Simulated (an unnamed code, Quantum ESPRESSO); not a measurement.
# BaThO3 (Pm-3m): modes at Γ and the response to a field, part 3 of 4

Aim: the zone-centre modes of BaThO3 (Pm-3m).

Quantum ESPRESSO 7.5; DFT PBE, scalar-relativistic, plane waves, PseudoDojo norm-conserving pseudopotentials, with own norm-conserving files from At on.

So far, highest optical zone-centre mode (no LO-TO term) (cm⁻¹): step 5 (modes with the sum rule) 543.

The database entry behind the starting cell is an old determination (1934), so it need not match the best structure at ambient conditions.

## Step 7: A frozen mode

The atoms are moved along one mode, by 0.015 Å at most in any Cartesian component, and the restoring forces give its frequency without the response code: a check of the response kernel of this functional.

Contents of frozen.in:

```
&control
   calculation = 'scf'
   prefix = 'x'
   outdir = './tmp'
   pseudo_dir = './pseudo'
   tprnfor = .true.
/
&system
   ibrav = 1
   celldm(1) = 8.46597304
   nat = 5
   ntyp = 3
   ecutwfc = 84.0
   occupations = 'fixed'
   nbnd = 27
/
&electrons
   conv_thr = 1.0d-11
   mixing_beta = 0.7
   electron_maxstep = 100
/
ATOMIC_SPECIES
 Ba    137.3270  Ba.upf
 Th    232.0377  Th.upf
 O      15.9990  O.upf
ATOMIC_POSITIONS crystal
 Ba     0.000322819  -0.000927684   0.000000000
 Th     0.499978226   0.500062429   0.500000000
 O      0.498835026   0.503348214   0.000000000
 O     -0.000125833   0.503348214   0.500000000
 O      0.498835026   0.000361264   0.500000000
K_POINTS automatic
 4 4 4 0 0 0
```

Run with:

```console
OMP_NUM_THREADS=1 mpirun -n 4 pw.x -nk 4 -in frozen.in > frozen.out
```

The log of the run:

```text
[banners, grids, parts of the stress and lines that vanish by symmetry left out]
[banner, memory and clock lines left out]
Program PWSCF v.7.5

     G-vector sticks info

     bravais-lattice index     =            1
     lattice parameter (alat)  =       8.4660  a.u.
     unit-cell volume          =     606.7791 (a.u.)^3
     number of atoms/cell      =            5
     number of atomic types    =            3
     number of electrons       =        50.00
     number of Kohn-Sham states=           27
     kinetic-energy cutoff     =      84.0000  Ry
     charge density cutoff     =     336.0000  Ry
     scf convergence threshold =      1.0E-11
     mixing beta               =       0.7000
     number of iterations used =            8  plain     mixing
     Exchange-correlation= PBE
                           (   1   4   3   4   0   0   0)

     celldm(1)=   8.465973  celldm(2)=   0.000000  celldm(3)=   0.000000
     celldm(4)=   0.000000  celldm(5)=   0.000000  celldm(6)=   0.000000

     crystal axes: (cart. coord. in units of alat)
               a(1) = (   1.000000   0.000000   0.000000 )
               a(2) = (   0.000000   1.000000   0.000000 )
               a(3) = (   0.000000   0.000000   1.000000 )

     reciprocal axes: (cart. coord. in units 2 pi/alat)
               b(1) = (  1.000000  0.000000  0.000000 )
               b(2) = (  0.000000  1.000000  0.000000 )
               b(3) = (  0.000000  0.000000  1.000000 )

     PseudoPot. # 1 for Ba read from file:
     ./pseudo/Ba.upf
     Pseudo is Norm-conserving + core correction, Zval = 10.0
     Using radial grid of 1958 points,  6 beta functions with:
                l(1) =   0
                l(2) =   0
                l(3) =   1
                l(4) =   1
                l(5) =   2
                l(6) =   2

     PseudoPot. # 2 for Th read from file:
     ./pseudo/Th.upf
     Pseudo is Norm-conserving + core correction, Zval = 22.0
     Using radial grid of 1608 points,  8 beta functions with:
                l(1) =   0
                l(2) =   0
                l(3) =   1
                l(4) =   1
                l(5) =   2
                l(6) =   2
                l(7) =   3
                l(8) =   3

     PseudoPot. # 3 for O  read from file:
     ./pseudo/O.upf
     Pseudo is Norm-conserving + core correction, Zval =  6.0
     Using radial grid of  936 points,  5 beta functions with:
                l(1) =   0
                l(2) =   0
                l(3) =   1
                l(4) =   1
                l(5) =   2

     atomic species   valence    mass     pseudopotential
     Ba               10.00   137.32700     Ba( 1.00)
     Th               22.00   232.03770     Th( 1.00)
     O                 6.00    15.99900     O ( 1.00)

      2 Sym. Ops. (no inversion) found

   Cartesian axes

     site n.     atom                  positions (alat units)
         1        Ba     tau(   1) = (   0.0003228  -0.0009277   0.0000000  )
         2        Th     tau(   2) = (   0.4999782   0.5000624   0.5000000  )
         3        O      tau(   3) = (   0.4988350   0.5033482   0.0000000  )
         4        O      tau(   4) = (  -0.0001258   0.5033482   0.5000000  )
         5        O      tau(   5) = (   0.4988350   0.0003613   0.5000000  )

     number of k points=    30
                       cart. coord. in units 2pi/alat
        k(    1) = (   0.0000000   0.0000000   0.0000000), wk =   0.0312500
        k(    2) = (   0.0000000   0.0000000   0.2500000), wk =   0.0625000
        k(    3) = (   0.0000000   0.0000000  -0.5000000), wk =   0.0312500
        [... further k-points left out ...]

     Dense  grid:    63077 G-vectors     FFT dimensions: (  50,  50,  50)

     Initial potential from superposition of free atoms

     starting charge      49.9777, renormalised to      50.0000
     Starting wfcs are   39 randomized atomic wfcs

     Self-consistent Calculation

     iteration #  1     ecut=    84.00 Ry     beta= 0.70
     Davidson diagonalization with overlap
     ethr =  1.00E-02,  avg # of iterations =  2.5

     total energy              =    -502.18263100 Ry
     estimated scf accuracy    <       1.69503064 Ry

     iteration #  2     ecut=    84.00 Ry     beta= 0.70
     Davidson diagonalization with overlap
     ethr =  3.39E-03,  avg # of iterations =  4.7

     total energy              =    -502.38375402 Ry
     estimated scf accuracy    <       3.62794691 Ry

     iteration #  3     ecut=    84.00 Ry     beta= 0.70
     Davidson diagonalization with overlap
     ethr =  3.39E-03,  avg # of iterations =  4.2

     total energy              =    -503.02640463 Ry
     estimated scf accuracy    <       0.01060089 Ry

     iteration #  4     ecut=    84.00 Ry     beta= 0.70
     Davidson diagonalization with overlap
     c_bands:  2 eigenvalues not converged
     c_bands:  1 eigenvalues not converged
     ethr =  2.12E-05,  avg # of iterations = 15.7

     total energy              =    -503.04130274 Ry
     estimated scf accuracy    <       0.04012690 Ry

     iteration #  5     ecut=    84.00 Ry     beta= 0.70
     Davidson diagonalization with overlap
     ethr =  2.12E-05,  avg # of iterations =  6.7

     total energy              =    -503.04257512 Ry
     estimated scf accuracy    <       0.00460654 Ry

     iteration #  6     ecut=    84.00 Ry     beta= 0.70
     Davidson diagonalization with overlap
     ethr =  9.21E-06,  avg # of iterations =  7.5

     total energy              =    -503.04511411 Ry
     estimated scf accuracy    <       0.00572656 Ry

     iteration #  7     ecut=    84.00 Ry     beta= 0.70
     Davidson diagonalization with overlap
     ethr =  9.21E-06,  avg # of iterations =  2.5

     total energy              =    -503.04413522 Ry
     estimated scf accuracy    <       0.00232611 Ry

     iteration #  8     ecut=    84.00 Ry     beta= 0.70
     Davidson diagonalization with overlap
     ethr =  4.65E-06,  avg # of iterations =  6.3

     total energy              =    -503.04486574 Ry
     estimated scf accuracy    <       0.00014326 Ry

     iteration #  9     ecut=    84.00 Ry     beta= 0.70
     Davidson diagonalization with overlap
     ethr =  2.87E-07,  avg # of iterations =  4.8

     total energy              =    -503.04489820 Ry
     estimated scf accuracy    <       0.00001454 Ry

     iteration # 10     ecut=    84.00 Ry     beta= 0.70
     Davidson diagonalization with overlap
     ethr =  2.91E-08,  avg # of iterations =  5.8

     total energy              =    -503.04490091 Ry
     estimated scf accuracy    <       0.00000265 Ry

     iteration # 11     ecut=    84.00 Ry     beta= 0.70
     Davidson diagonalization with overlap
     ethr =  5.30E-09,  avg # of iterations =  5.8

     total energy              =    -503.04490205 Ry
     estimated scf accuracy    <       0.00000032 Ry

     iteration # 12     ecut=    84.00 Ry     beta= 0.70
     Davidson diagonalization with overlap
     ethr =  6.45E-10,  avg # of iterations =  4.5

     total energy              =    -503.04490206 Ry
     estimated scf accuracy    <       0.00000008 Ry

     iteration # 13     ecut=    84.00 Ry     beta= 0.70
     Davidson diagonalization with overlap
     ethr =  1.61E-10,  avg # of iterations =  5.0

     total energy              =    -503.04490209 Ry
     estimated scf accuracy    <          8.9E-09 Ry

     iteration # 14     ecut=    84.00 Ry     beta= 0.70
     Davidson diagonalization with overlap
     ethr =  1.78E-11,  avg # of iterations =  5.2

     total energy              =    -503.04490210 Ry
     estimated scf accuracy    <          2.3E-09 Ry

     iteration # 15     ecut=    84.00 Ry     beta= 0.70
     Davidson diagonalization with overlap
     ethr =  4.69E-12,  avg # of iterations =  4.6

     total energy              =    -503.04490210 Ry
     estimated scf accuracy    <          7.6E-11 Ry

     iteration # 16     ecut=    84.00 Ry     beta= 0.70
     Davidson diagonalization with overlap
     ethr =  1.52E-13,  avg # of iterations =  6.8

     End of self-consistent calculation

          k = 0.0000 0.0000 0.0000 (  7881 PWs)   bands (ev):

   -68.4167 -68.4167 -68.3787 -68.3787 -68.3787 -24.5722 -15.8032  -5.2818
    -5.2817  -5.0335  -3.5631  -3.5630  -3.5625  -0.8121  -0.8120  -0.8120
     9.3466   9.3468   9.3469   9.3999   9.4002   9.4002  11.5282  11.5283
    11.5297  14.7318  15.0137

          k = 0.0000 0.0000 0.2500 (  7869 PWs)   bands (ev):

   -68.4167 -68.4167 -68.3787 -68.3787 -68.3787 -24.5633 -15.7972  -6.4206
    -5.2755  -5.1800  -3.5227  -3.5224  -1.6346  -0.8355  -0.8353  -0.7286
     8.8998   9.0728   9.1398   9.1405   9.2528   9.2534  10.0956  11.4046
    11.4059  15.1744  15.2937

     [... levels at further k-points left out ...]

     highest occupied, lowest unoccupied level (ev):    11.5297   14.7318

!    total energy              =    -503.04490210 Ry
     estimated scf accuracy    <          1.7E-12 Ry

     The total energy is the sum of the following terms:
     one-electron contribution =    -240.59081480 Ry
     hartree contribution      =     134.74246381 Ry
     xc contribution           =     -74.99152318 Ry
     ewald contribution        =    -322.20502793 Ry

     convergence has been achieved in  16 iterations

     Forces acting on atoms (cartesian axes, Ry/au):

     atom    1 type  1   force =     0.00042532   -0.00122762    0.00000000
     atom    2 type  2   force =    -0.00006357    0.00017701    0.00000000
     atom    3 type  3   force =    -0.00016605    0.00048473    0.00000000
     atom    4 type  3   force =    -0.00002974    0.00048469    0.00000000
     atom    5 type  3   force =    -0.00016596    0.00008118    0.00000000

     Total force =     0.001502     Total SCF correction =     0.000000

     XML data file, charge density, pseudopotentials, collected wavefunctions
```

Numbers from this step:

```yaml
gap_on_the_k_mesh: 3.202 eV
frequency_from_the_forces: -119.9 cm⁻¹
frequency_from_linear_response: -124.2 cm⁻¹
```

The forces give -119.9 cm⁻¹ against -124.2 cm⁻¹ from linear response after the sum rule and -116.3 cm⁻¹ before it.

## Step 8: Sum rules set otherwise: a sum rule for molecules or wires on a crystal

This rule also removes rotations, which suits wires and not a crystal; it is tried to see the harm.

Contents of dynmat.in:

```
&input
   fildyn = 'g.dyn'
   asr = 'one-dim'
   fileig = 'dynmat.eig'
   lperm = .true.
/
```

Run with:

```console
dynmat.x -in dynmat.in > dynmat.out
```

The log of the run:

```text
[banner, memory and clock lines left out]
Program DYNMAT v.7.5

     Reading Dynamical Matrix from file g.dyn
     ...Force constants read
     ...epsilon and Z* read
asr rotation axis in 1D system=    3
     Acoustic Sum Rule: || Z*(ASR) - Z*(orig)|| =    1.082227E+00
     Acoustic Sum Rule: ||dyn(ASR) - dyn(orig)||=    1.046816E-01
     A direction for q was not specified:TO-LO splitting will be absent

     Polarizability (A^3 units)
     multiply by 0.472663 for Clausius-Mossotti correction
        23.948697    0.000000    0.000000
         0.000000   23.948697    0.000000
         0.000000    0.000000   23.948697

     IR activities are in (D/A)^2/amu units

# mode   [cm-1]    [THz]      IR
    1   -133.23   -3.9941   11.2544
    2   -120.88   -3.6239   10.2114
    3   -120.88   -3.6239   10.2114
    4   -102.44   -3.0711    0.0000
    5   -102.44   -3.0711    0.0000
    6     -0.00   -0.0000    0.0000
    7     -0.00   -0.0000    0.0000
    8     -0.00   -0.0000    0.0000
    9      0.00    0.0000    0.0000
   10    119.48    3.5819    0.7406
   11    119.48    3.5819    0.7406
   12    148.60    4.4548    0.0335
   13    534.39   16.0207   27.2669
   14    544.52   16.3243   31.1031
   15    544.52   16.3243   31.1031

Electronic dielectric permittivity tensor (relative, adimensional)
         4.347015    0.000000    0.000000
         0.000000    4.347015    0.000000
         0.000000    0.000000    4.347015

 ... with zone-center polar mode contributions
         7.356807    0.708999    0.000000
         0.708999    7.356807   -0.000000
         0.000000   -0.000000    8.065806

[end of the log left out, with the tail of the file of modes that dynmat.x writes under the same name]
```

The run ended normally, but on settings that are not sound.

The fault: a sum rule for molecules or wires on a crystal; 1 optical mode is projected out to zero frequency, as if it were a rotation.

For a crystal the rule has to be 'simple' or 'crystal'.

Zone-centre frequencies as printed; negative means imaginary. Modes:

```
mode  frequency (cm⁻¹)
   1            -133.2
   2            -120.9
   3            -120.9
   4            -102.4
   5            -102.4
   6                 0
   7                 0
   8                 0
   9                 0
  10             119.5
  11             119.5
  12             148.6
  13             534.4
  14             544.5
  15             544.5
```

## Step 9: Sum rules set otherwise (asr crystal)

The rule can be imposed in more than one way; the choices should agree where the raw error is small.

Contents of dynmat.in:

```
&input
   fildyn = 'g.dyn'
   asr = 'crystal'
   fileig = 'dynmat.eig'
   lperm = .true.
/
```

Run with:

```console
dynmat.x -in dynmat.in > dynmat.out
```

The log of the run:

```text
[banner, memory and clock lines left out]
Program DYNMAT v.7.5

     Reading Dynamical Matrix from file g.dyn
     ...Force constants read
     ...epsilon and Z* read
     Acoustic Sum Rule: || Z*(ASR) - Z*(orig)|| =    1.466551E-02
     Acoustic Sum Rule: ||dyn(ASR) - dyn(orig)||=    4.875002E-03
     A direction for q was not specified:TO-LO splitting will be absent

     Polarizability (A^3 units)
     multiply by 0.472663 for Clausius-Mossotti correction
        23.948697    0.000000    0.000000
         0.000000   23.948697    0.000000
         0.000000    0.000000   23.948697

     IR activities are in (D/A)^2/amu units

# mode   [cm-1]    [THz]      IR
    1   -120.88   -3.6239   10.2114
    2   -120.88   -3.6239   10.2114
    3   -120.88   -3.6239   10.2114
    4   -102.44   -3.0711    0.0000
    5   -102.44   -3.0711    0.0000
    6   -102.44   -3.0711    0.0000
    7     -0.00   -0.0000    0.0000
    8     -0.00   -0.0000    0.0000
    9     -0.00   -0.0000    0.0000
   10    119.48    3.5819    0.7406
   11    119.48    3.5819    0.7406
   12    119.48    3.5819    0.7406
   13    544.52   16.3243   31.1031
   14    544.52   16.3243   31.1031
   15    544.52   16.3243   31.1031

Electronic dielectric permittivity tensor (relative, adimensional)
         4.347015    0.000000    0.000000
         0.000000    4.347015    0.000000
         0.000000    0.000000    4.347015

 ... with zone-center polar mode contributions
         8.065806   -0.000000    0.000000
        -0.000000    8.065806    0.000000
         0.000000    0.000000    8.065806

[end of the log left out, with the tail of the file of modes that dynmat.x writes under the same name]
```

This step gave:

| Item | Value |
| --- | --- |
| highest optical zone-centre mode (no LO-TO term) | 544.5 cm⁻¹ |
| lowest optical zone-centre mode | -120.9 cm⁻¹ |

Zone-centre frequencies as printed; negative means imaginary. Modes:

```
mode  frequency (cm⁻¹)
   1            -120.9
   2            -120.9
   3            -120.9
   4            -102.4
   5            -102.4
   6            -102.4
   7                 0
   8                 0
   9                 0
  10             119.5
  11             119.5
  12             119.5
  13             544.5
  14             544.5
  15             544.5
```

Against the first rule no mode moves by more than 12.2 cm⁻¹.

## Step 10: The LO-TO splitting (1 0 0)

A longitudinal polar mode sets up a macroscopic field that stiffens it; the term hangs on the direction from which q goes to zero.

Contents of dynmat.in:

```
&input
   fildyn = 'g.dyn'
   asr = 'simple'
   fileig = 'dynmat.eig'
   q(1) = 1.0
   q(2) = 0.0
   q(3) = 0.0
/
```

Run with:

```console
dynmat.x -in dynmat.in > dynmat.out
```

The log of the run:

```text
[banner, memory and clock lines left out]
Program DYNMAT v.7.5

     Reading Dynamical Matrix from file g.dyn
     ...Force constants read
     ...epsilon and Z* read

     Polarizability (A^3 units)
     multiply by 0.472663 for Clausius-Mossotti correction
        23.948697    0.000000    0.000000
         0.000000   23.948697    0.000000
         0.000000    0.000000   23.948697

     IR activities are in (D/A)^2/amu units

# mode   [cm-1]    [THz]      IR
    1   -124.25   -3.7249   10.2097
    2   -124.25   -3.7249   10.2097
    3   -114.55   -3.4340    0.0000
    4   -114.55   -3.4340    0.0000
    5   -114.55   -3.4340    0.0000
    6     -0.00   -0.0000    0.0000
    7      0.00    0.0000    0.0000
    8      0.00    0.0000    0.0000
    9     94.55    2.8345    0.7891
   10    118.30    3.5466    0.6389
   11    118.30    3.5466    0.6389
   12    161.31    4.8360    3.1128
   13    542.92   16.2763   31.2065
   14    542.92   16.2763   31.2065
   15    698.45   20.9391   38.1532

[end of the log left out, with the tail of the file of modes that dynmat.x writes under the same name]
```

Read from the output:

```
highest mode moved by the LO-TO term : 698.5 cm⁻¹
```

Zone-centre frequencies as printed; negative means imaginary. Modes:

```
mode  frequency (cm⁻¹)
   1            -124.2
   2            -124.2
   3            -114.5
   4            -114.5
   5            -114.5
   6                 0
   7                 0
   8                 0
   9             94.55
  10             118.3
  11             118.3
  12             161.3
  13             542.9
  14             542.9
  15             698.5
```

The field moves 3 modes; the highest of them now lies at 698 cm⁻¹, where the highest that moved away lay at 543.

(Continued in part 4 of 4.)

[Host names and launcher messages were left out of these logs when they were recorded.]

[Logs are printed without paths, hosts, clocks, repeated set-up lines and the standing remarks that a program may print on its own settings, such as how far it seeks lower states.]

[Hosts, paths, dates, database ids (printed as entryN), source tags and the programs' standing remarks are cut or masked in the printed files.]
